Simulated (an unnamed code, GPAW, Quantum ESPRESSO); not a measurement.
# Bilayer T-SnS2: surface electronic structure, part 4 of 9

Aim: the bands that angle-resolved photoemission would see on bilayer T-SnS2, and the vacuum level.

unnamed code, Quantum ESPRESSO 7.5 and GPAW 26.7.0; DFT, PBEsol, plane-wave PAW, default files, scalar-relativistic (the session's first sound run).

So far, gap on the k-mesh (eV): 1.36 in steps 3, 4 and 5.

### Step 6. The same cell in Quantum ESPRESSO

This step: DFT, PBEsol, plane waves, ultrasoft GBRV pseudopotentials, scalar-relativistic (Quantum ESPRESSO 7.5).

The main run's cell is run in Quantum ESPRESSO, with other potentials, to see which digits hang on the program.

scf.in

```
&control
  calculation = 'scf'
  prefix = 'pes'
  outdir = './tmp'
  pseudo_dir = './pp'
  tprnfor = .true.
/
&system
  ibrav = 0
  nat = 6
  ntyp = 2
  ecutwfc = 40.0
  ecutrho = 200.0
  occupations = 'smearing'
  nbnd = 35
  smearing = 'fd'
  degauss = 0.00147
/
&electrons
  conv_thr = 3.6e-08
  mixing_beta = 0.3
  electron_maxstep = 120
  mixing_mode = 'local-TF'
/
ATOMIC_SPECIES
S 32.0600 s_pbesol_v1.4.uspp.F.UPF
Sn 118.7100 sn_pbesol_v1.4.uspp.F.UPF
CELL_PARAMETERS angstrom
 3.623381732 0.000000000 -0.000000000
 -1.811690866 3.137940628 -0.000000000
 -0.000000000 -0.000000000 24.091538592
ATOMIC_POSITIONS crystal
S 0.333333333 0.666666667 0.677964023
Sn 0.666666667 0.333333333 0.616725899
S -0.000000000 0.000000000 0.555402429
S 0.666666667 0.333333333 0.444594232
Sn 0.333333333 0.666666667 0.383327417
S 0.000000000 -0.000000000 0.322000449
K_POINTS automatic
12 12 1 0 0 0
```

Run with:

```
$ OMP_NUM_THREADS=1 mpirun -n 4 pw.x -nk 4 -in scf.in > scf.out
```

Output:

```text
Program PWSCF v.7.5 starts

     This program is part of the open-source Quantum ESPRESSO suite
     for quantum simulation of materials; please cite
         "P. Giannozzi et al., J. Phys.:Condens. Matter 21 395502 (2009);
         "P. Giannozzi et al., J. Phys.:Condens. Matter 29 465901 (2017);
         "P. Giannozzi et al., J. Chem. Phys. 152 154105 (2020);
          URL
     in publications or presentations arising from this work. More details at

     Parallel version (MPI & OpenMP), running on       4 processor cores
     Number of MPI processes:                 4
     Threads/MPI process:                     1

     MPI processes distributed on     1 nodes
     224708 MiB available memory on the printing compute node when the environment starts

     Current dimensions of program PWSCF are:
     Max number of different atomic species (ntypx) = 10
     Max number of k-points (npk) =  40000
     Max angular momentum in pseudopotentials (lmaxx) =  4
     Message from routine setup:
     using ibrav=0 with symmetry is DISCOURAGED, use correct ibrav instead

     K-points division:     npool     =       4
     Subspace diagonalization in iterative solution of the eigenvalue problem:
     a serial algorithm will be used

     G-vector sticks info
     --------------------
     sticks:   dense  smooth     PW     G-vecs:    dense   smooth      PW
     Sum         649     511    151                88477    63297   10367

     Using Slab Decomposition

     bravais-lattice index     =            0
     lattice parameter (alat)  =       6.8472  a.u.
     unit-cell volume          =    1848.5021 (a.u.)^3
     number of atoms/cell      =            6
     number of atomic types    =            2
     number of electrons       =        52.00
     number of Kohn-Sham states=           35
     kinetic-energy cutoff     =      40.0000  Ry
     charge density cutoff     =     200.0000  Ry
     scf convergence threshold =      3.6E-08
     mixing beta               =       0.3000
     number of iterations used =            8  local-TF  mixing
     Exchange-correlation= SLA  PW   PSX  PSC
                           (   1   4  10   8   0   0   0)

     celldm(1)=   6.847199  celldm(2)=   0.000000  celldm(3)=   0.000000
     celldm(4)=   0.000000  celldm(5)=   0.000000  celldm(6)=   0.000000

     crystal axes: (cart. coord. in units of alat)
               a(1) = (   1.000000   0.000000  -0.000000 )
               a(2) = (  -0.500000   0.866025  -0.000000 )
               a(3) = (  -0.000000  -0.000000   6.648910 )

     reciprocal axes: (cart. coord. in units 2 pi/alat)
               b(1) = (  1.000000  0.577350  0.000000 )
               b(2) = (  0.000000  1.154701  0.000000 )
               b(3) = (  0.000000  0.000000  0.150401 )

     PseudoPot. # 1 for S  read from file:
     ./pp/s_pbesol_v1.4.uspp.F.UPF
     Pseudo is Ultrasoft + core correction, Zval =  6.0
     Generated by new atomic code, or converted to UPF format
     Using radial grid of  907 points,  6 beta functions with:
                l(1) =   0
                l(2) =   0
                l(3) =   1
                l(4) =   1
                l(5) =   2
                l(6) =   2
     Q(r) pseudized with  8 coefficients,  rinner =    1.300   1.300   1.300
                                                       1.300   1.300

     PseudoPot. # 2 for Sn read from file:
     ./pp/sn_pbesol_v1.4.uspp.F.UPF
     Pseudo is Ultrasoft + core correction, Zval = 14.0
     Generated by new atomic code, or converted to UPF format
     Using radial grid of  891 points,  6 beta functions with:
                l(1) =   0
                l(2) =   0
                l(3) =   1
                l(4) =   1
                l(5) =   2
                l(6) =   2
     Q(r) pseudized with  8 coefficients,  rinner =    1.350   1.350   1.350
                                                       1.350   1.350

     atomic species   valence    mass     pseudopotential
     S                 6.00    32.06000     S ( 1.00)
     Sn               14.00   118.71000     Sn( 1.00)

      6 Sym. Ops. (no inversion) found

   Cartesian axes

     site n.     atom                  positions (alat units)
         1        S      tau(   1) = (  -0.0000000   0.5773503   4.5077217  )
         2        Sn     tau(   2) = (   0.5000000   0.2886751   4.1005549  )
         3        S      tau(   3) = (  -0.0000000   0.0000000   3.6928207  )
         4        S      tau(   4) = (   0.5000000   0.2886751   2.9560670  )
         5        Sn     tau(   5) = (  -0.0000000   0.5773503   2.5487094  )
         6        S      tau(   6) = (   0.0000000   0.0000000   2.1409520  )

     number of k points=    19  Fermi-Dirac smearing, width (Ry)=  0.0015
                       cart. coord. in units 2pi/alat
        k(    1) = (   0.0000000   0.0000000   0.0000000), wk =   0.0138889
        k(    2) = (   0.0000000   0.0962250   0.0000000), wk =   0.0833333
        k(    3) = (   0.0000000   0.1924501   0.0000000), wk =   0.0833333
        k(    4) = (   0.0000000   0.2886751   0.0000000), wk =   0.0833333
        k(    5) = (   0.0000000   0.3849002   0.0000000), wk =   0.0833333
        k(    6) = (   0.0000000   0.4811252   0.0000000), wk =   0.0833333
        k(    7) = (   0.0000000  -0.5773503   0.0000000), wk =   0.0416667
        k(    8) = (   0.0833333   0.1443376   0.0000000), wk =   0.0833333
        k(    9) = (   0.0833333   0.2405626   0.0000000), wk =   0.1666667
        k(   10) = (   0.0833333   0.3367877   0.0000000), wk =   0.1666667
        k(   11) = (   0.0833333   0.4330127   0.0000000), wk =   0.1666667
        k(   12) = (   0.0833333   0.5292377   0.0000000), wk =   0.1666667
        k(   13) = (   0.1666667   0.2886751   0.0000000), wk =   0.0833333
        k(   14) = (   0.1666667   0.3849002   0.0000000), wk =   0.1666667
        k(   15) = (   0.1666667   0.4811252   0.0000000), wk =   0.1666667
        k(   16) = (   0.1666667   0.5773503   0.0000000), wk =   0.0833333
        k(   17) = (   0.2500000   0.4330127   0.0000000), wk =   0.0833333
        k(   18) = (   0.2500000   0.5292377   0.0000000), wk =   0.1666667
        k(   19) = (   0.3333333   0.5773503   0.0000000), wk =   0.0277778

     Dense  grid:    88477 G-vectors     FFT dimensions: (  32,  32, 216)

     Smooth grid:    63297 G-vectors     FFT dimensions: (  27,  27, 192)

     Initial potential from superposition of free atoms

     starting charge      49.9998, renormalised to      52.0000

[...]
ethr =  6.83E-09,  avg # of iterations =  4.2

     negative rho (up, down):  8.114E-05 0.000E+00

     total energy              =    -414.04121010 Ry
     estimated scf accuracy    <       0.00000146 Ry

     iteration # 13     ecut=    40.00 Ry     beta= 0.30
     Davidson diagonalization with overlap
     ethr =  2.80E-09,  avg # of iterations =  2.9

     negative rho (up, down):  5.427E-05 0.000E+00

     total energy              =    -414.04120987 Ry
     estimated scf accuracy    <       0.00000066 Ry

     iteration # 14     ecut=    40.00 Ry     beta= 0.30
     Davidson diagonalization with overlap
     ethr =  1.28E-09,  avg # of iterations =  2.1

     negative rho (up, down):  1.980E-05 0.000E+00

     total energy              =    -414.04121004 Ry
     estimated scf accuracy    <       0.00000058 Ry

     iteration # 15     ecut=    40.00 Ry     beta= 0.30
     Davidson diagonalization with overlap
     ethr =  1.11E-09,  avg # of iterations =  3.0

     negative rho (up, down):  1.305E-05 0.000E+00

     total energy              =    -414.04120970 Ry
     estimated scf accuracy    <       0.00000077 Ry

     iteration # 16     ecut=    40.00 Ry     beta= 0.30
     Davidson diagonalization with overlap
     ethr =  1.11E-09,  avg # of iterations =  2.0

     negative rho (up, down):  2.196E-05 0.000E+00

     total energy              =    -414.04120993 Ry
     estimated scf accuracy    <       0.00000012 Ry

     iteration # 17     ecut=    40.00 Ry     beta= 0.30
     Davidson diagonalization with overlap
     ethr =  2.31E-10,  avg # of iterations =  2.0

     negative rho (up, down):  4.016E-05 0.000E+00

     total energy              =    -414.04121001 Ry
     estimated scf accuracy    <       0.00000006 Ry

     iteration # 18     ecut=    40.00 Ry     beta= 0.30
     Davidson diagonalization with overlap
     ethr =  1.06E-10,  avg # of iterations =  2.0

     negative rho (up, down):  5.174E-05 0.000E+00

     End of self-consistent calculation

          k = 0.0000 0.0000 0.0000 (  7843 PWs)   bands (ev):

   -21.0075 -21.0075 -20.9733 -20.9733 -20.9589 -20.9298 -20.9298 -20.9238
   -20.8948 -20.8948 -14.0320 -13.8724 -12.2582 -11.9482  -5.7309  -4.9568
    -1.7596  -0.8343  -0.8343  -0.7067  -0.7067  -0.5794  -0.4110  -0.4110
    -0.2971  -0.2971   2.0676   2.8351   3.4681   3.5868   5.1148   5.1148
     5.2217   5.2217   6.0583

          k = 0.0000 0.0962 0.0000 (  7828 PWs)   bands (ev):

   -21.0121 -21.0028 -20.9779 -20.9685 -20.9553 -20.9332 -20.9296 -20.9203
   -20.8982 -20.8947 -13.9515 -13.7924 -12.1943 -11.8890  -5.7098  -5.0029
    -1.8164  -1.4118  -1.2764  -1.0725  -0.9394  -0.8055  -0.6236  -0.4033
    -0.3576  -0.2193   2.4599   2.9332   3.8834   4.0077   5.0482   5.1406
     5.2906   5.4079   6.1861

          k = 0.0000 0.1925 0.0000 (  7858 PWs)   bands (ev):

   -21.0263 -20.9920 -20.9910 -20.9566 -20.9479 -20.9387 -20.9280 -20.9128
   -20.9038 -20.8932 -13.7135 -13.5562 -12.0151 -11.7259  -5.6896  -5.2003
    -2.6689  -2.3935  -1.6530  -1.5189  -1.4737  -1.3752  -1.2359  -0.3723
    -0.3507  -0.1852   2.7112   2.8418   4.3791   4.5533   5.4526   5.5672
     5.7004   5.8451   6.4921

          k = 0.0000 0.2887 0.0000 (  7896 PWs)   bands (ev):

   -21.0477 -21.0133 -20.9787 -20.9550 -20.9441 -20.9268 -20.9218 -20.9202
   -20.8918 -20.8872 -13.3318 -13.1787 -11.7624 -11.5058  -5.8428  -5.6650
    -3.6713  -3.3452  -2.3088  -1.9797  -1.9738  -1.8244  -1.2342  -0.4720
    -0.3879  -0.2379   2.1982   2.4752   4.5794   4.8338   5.9540   6.0378
     6.1157   6.2881   6.7201

          k = 0.0000 0.3849 0.0000 (  7920 PWs)   bands (ev):

[...]
6.1275   6.5229   6.5531

          k = 0.0000 0.4811 0.0000 (  7916 PWs)   bands (ev):

[...]
6.0916   6.3429   6.6412

          k = 0.0000-0.5774 0.0000 (  7950 PWs)   bands (ev):

[...]
6.0653   6.1292   6.6501

          k = 0.0833 0.1443 0.0000 (  7849 PWs)   bands (ev):

[...]
5.6826   5.7793   6.4116

          k = 0.0833 0.2406 0.0000 (  7880 PWs)   bands (ev):

[...]
6.0181   6.1983   6.8234

          k = 0.0833 0.3368 0.0000 (  7893 PWs)   bands (ev):

[...]
6.1915   6.4136   6.6236

          k = 0.0833 0.4330 0.0000 (  7925 PWs)   bands (ev):

[...]
6.2302   6.4111   6.6115

          k = 0.0833 0.5292 0.0000 (  7917 PWs)   bands (ev):

[...]
6.1985   6.3307   6.5125

          k = 0.1667 0.2887 0.0000 (  7885 PWs)   bands (ev):

[...]
6.1148   6.4495   6.9457

          k = 0.1667 0.3849 0.0000 (  7908 PWs)   bands (ev):

[...]
6.4464   6.5501   6.8144

          k = 0.1667 0.4811 0.0000 (  7903 PWs)   bands (ev):

[...]
6.2605   6.5808   6.9060

          k = 0.1667 0.5774 0.0000 (  7909 PWs)   bands (ev):

[...]
6.1368   6.5943   6.8662

          k = 0.2500 0.4330 0.0000 (  7907 PWs)   bands (ev):

[...]
6.7265   6.8540   7.5841

          k = 0.2500 0.5292 0.0000 (  7916 PWs)   bands (ev):

   -21.0534 -21.0187 -21.0088 -20.9740 -20.9462 -20.9199 -20.9117 -20.8990
   -20.8855 -20.8640 -11.7503 -11.6735 -11.3185 -11.2671  -7.2742  -7.2223
    -4.4645  -4.2542  -3.9158  -3.7713  -3.2793  -3.0306  -1.5534  -1.0974
    -0.8631  -0.5929   2.3391   2.4516   5.3096   5.6392   5.9113   6.3009
     6.9363   7.0876   7.5094

          k = 0.3333 0.5774 0.0000 (  7893 PWs)   bands (ev):

   -21.0318 -21.0316 -20.9973 -20.9967 -20.9310 -20.9309 -20.9021 -20.8966
   -20.8965 -20.8670 -11.4776 -11.4493 -11.4164 -11.3838  -7.3728  -7.3355
    -4.2496  -4.1129  -4.0829  -3.8303  -3.5557  -3.5514  -1.3987  -1.0581
    -1.0397  -0.6215   2.3792   2.4752   5.4185   5.7059   5.7875   6.3707
     7.3612   7.4243   8.2036

     the Fermi energy is     0.5153 ev

!    total energy              =    -414.04121003 Ry
     estimated scf accuracy    <          8.6E-09 Ry
     smearing contrib. (-TS)   =      -0.00000000 Ry
     internal energy E=F+TS    =    -414.04121003 Ry

     The total energy is F=E-TS. E is the sum of the following terms:
     one-electron contribution =   -2182.26349129 Ry
     hartree contribution      =    1108.51839628 Ry
     xc contribution           =    -118.74716454 Ry
     ewald contribution        =     778.45104952 Ry

     convergence has been achieved in  18 iterations

     negative rho (up, down):  5.174E-05 0.000E+00

     Forces acting on atoms (cartesian axes, Ry/au):

     atom    1 type  1   force =     0.00000000   -0.00000000    0.00265143
     atom    2 type  2   force =     0.00000000    0.00000000    0.00274962
     atom    3 type  1   force =     0.00000000    0.00000000    0.00025240
     atom    4 type  1   force =     0.00000000    0.00000000   -0.00045264
     atom    5 type  2   force =     0.00000000    0.00000000   -0.00249626
     atom    6 type  1   force =     0.00000000    0.00000000   -0.00270455

     Total force =     0.005330     Total SCF correction =     0.000409

     XML data file, charge density, pseudopotentials, collected wavefunctions

     Called by init_run:

     Called by electrons:

     Called by c_bands:

     Called by *egterg:

     Called by h_psi:

     General routines

     Parallel routines

=------------------------------------------------------------------------------=
   JOB DONE.
=------------------------------------------------------------------------------=
```

This step gave:

* free energy: -5633.3176 eV
* Fermi energy: 0.5153 eV
* gap on the k-mesh: 1.357 eV

### Step 7. Quantum ESPRESSO: planar potential

pp.x writes the bare plus Hartree potential and average.x takes its planar mean, whose flat part in the vacuum is the vacuum level.

pp.in

```
&inputpp
  prefix = 'pes'
  outdir = './tmp'
  filplot = 'v.dat'
  plot_num = 11
/
```

average.in

```
1
v.dat
1.0
400
3
3.779
```

Run with:

```
$ OMP_NUM_THREADS=1 pp.x -in pp.in > pp.out
$ OMP_NUM_THREADS=1 average.x < average.in > average.out
```

Output:

```text
[banner, memory and clock lines left out]
Program POST-PROC v.7.5 starts

          URL

     ./tmp/pes.save/

     IMPORTANT: XC functional enforced from input :
     Exchange-correlation= PBESOL
                           (   1   4  10   8   0   0   0)
     Any further DFT definition will be discarded
     Please, verify this is what you really want

     G-vector sticks info

     negative rho (up, down):  5.174E-05 0.000E+00

     Calling punch_plot, plot_num =  11
     Writing data to file  v.dat
     Message from routine chdens:
     namelist plot not found or invalid, exiting
```

Numbers from this step:

```yaml
ionisation_potential_upper_face: 6.654 eV
upper_vacuum_level_less_the_lowest_empty_level_kohn_sham_affinity: 5.298 eV
ionisation_potential_lower_face: 6.654 eV
```

The planar mean, electrostatic potential oscillates, so the rows of the table below give means over windows of 1.84 Å about each position, cut where the curve ends. Its maxima inside the range that stand out by 2 % of the span (Å: eV): 8.4: -4.77, 10.1: -4.83, 12.0: 5.49, 14.0: -4.85, 15.7: -4.83. Its minima: 7.8: -9.02, 9.2: -12.5, 10.7: -9.08, 13.4: -9.12, 14.9: -12.5, 16.3: -9.07.

From the valence-band maximum. Table of planar mean, electrostatic potential by z; means over each step:

z (Å), planar mean, electrostatic potential (eV) and a bar from the least value:
```
     0.92        6.7 ##############################
     2.76        6.7 ##############################
     4.60        6.7 ##############################
     6.44        4.7 ##########################
     8.28       -7.7 #
    10.12       -8.1 #
    11.96        2.9 #######################
    13.80       -7.2 ##
    15.64       -8.5 
    17.48        3.6 ########################
    19.32        6.6 ##############################
    21.16        6.6 ##############################
    23.00        6.7 ##############################
```

The two faces' values are one reading in the middle of a slightly sloping vacuum; the faces differ by about 0.06 eV.

(Part 4 of 9 ends here.)

[Logs are printed without paths, hosts, clocks, repeated set-up lines and the standing remarks that a program may print on its own settings, such as how far it seeks lower states.]

[Hosts, paths, dates, database ids (printed as entryN), source tags and the programs' standing remarks are cut or masked in the printed files.]

[Maps of the electrostatic potential energy from the unnamed code leave out the sawtooth potential of an applied field or a dipole correction, so their vacuum need not be flat; work functions include it.]
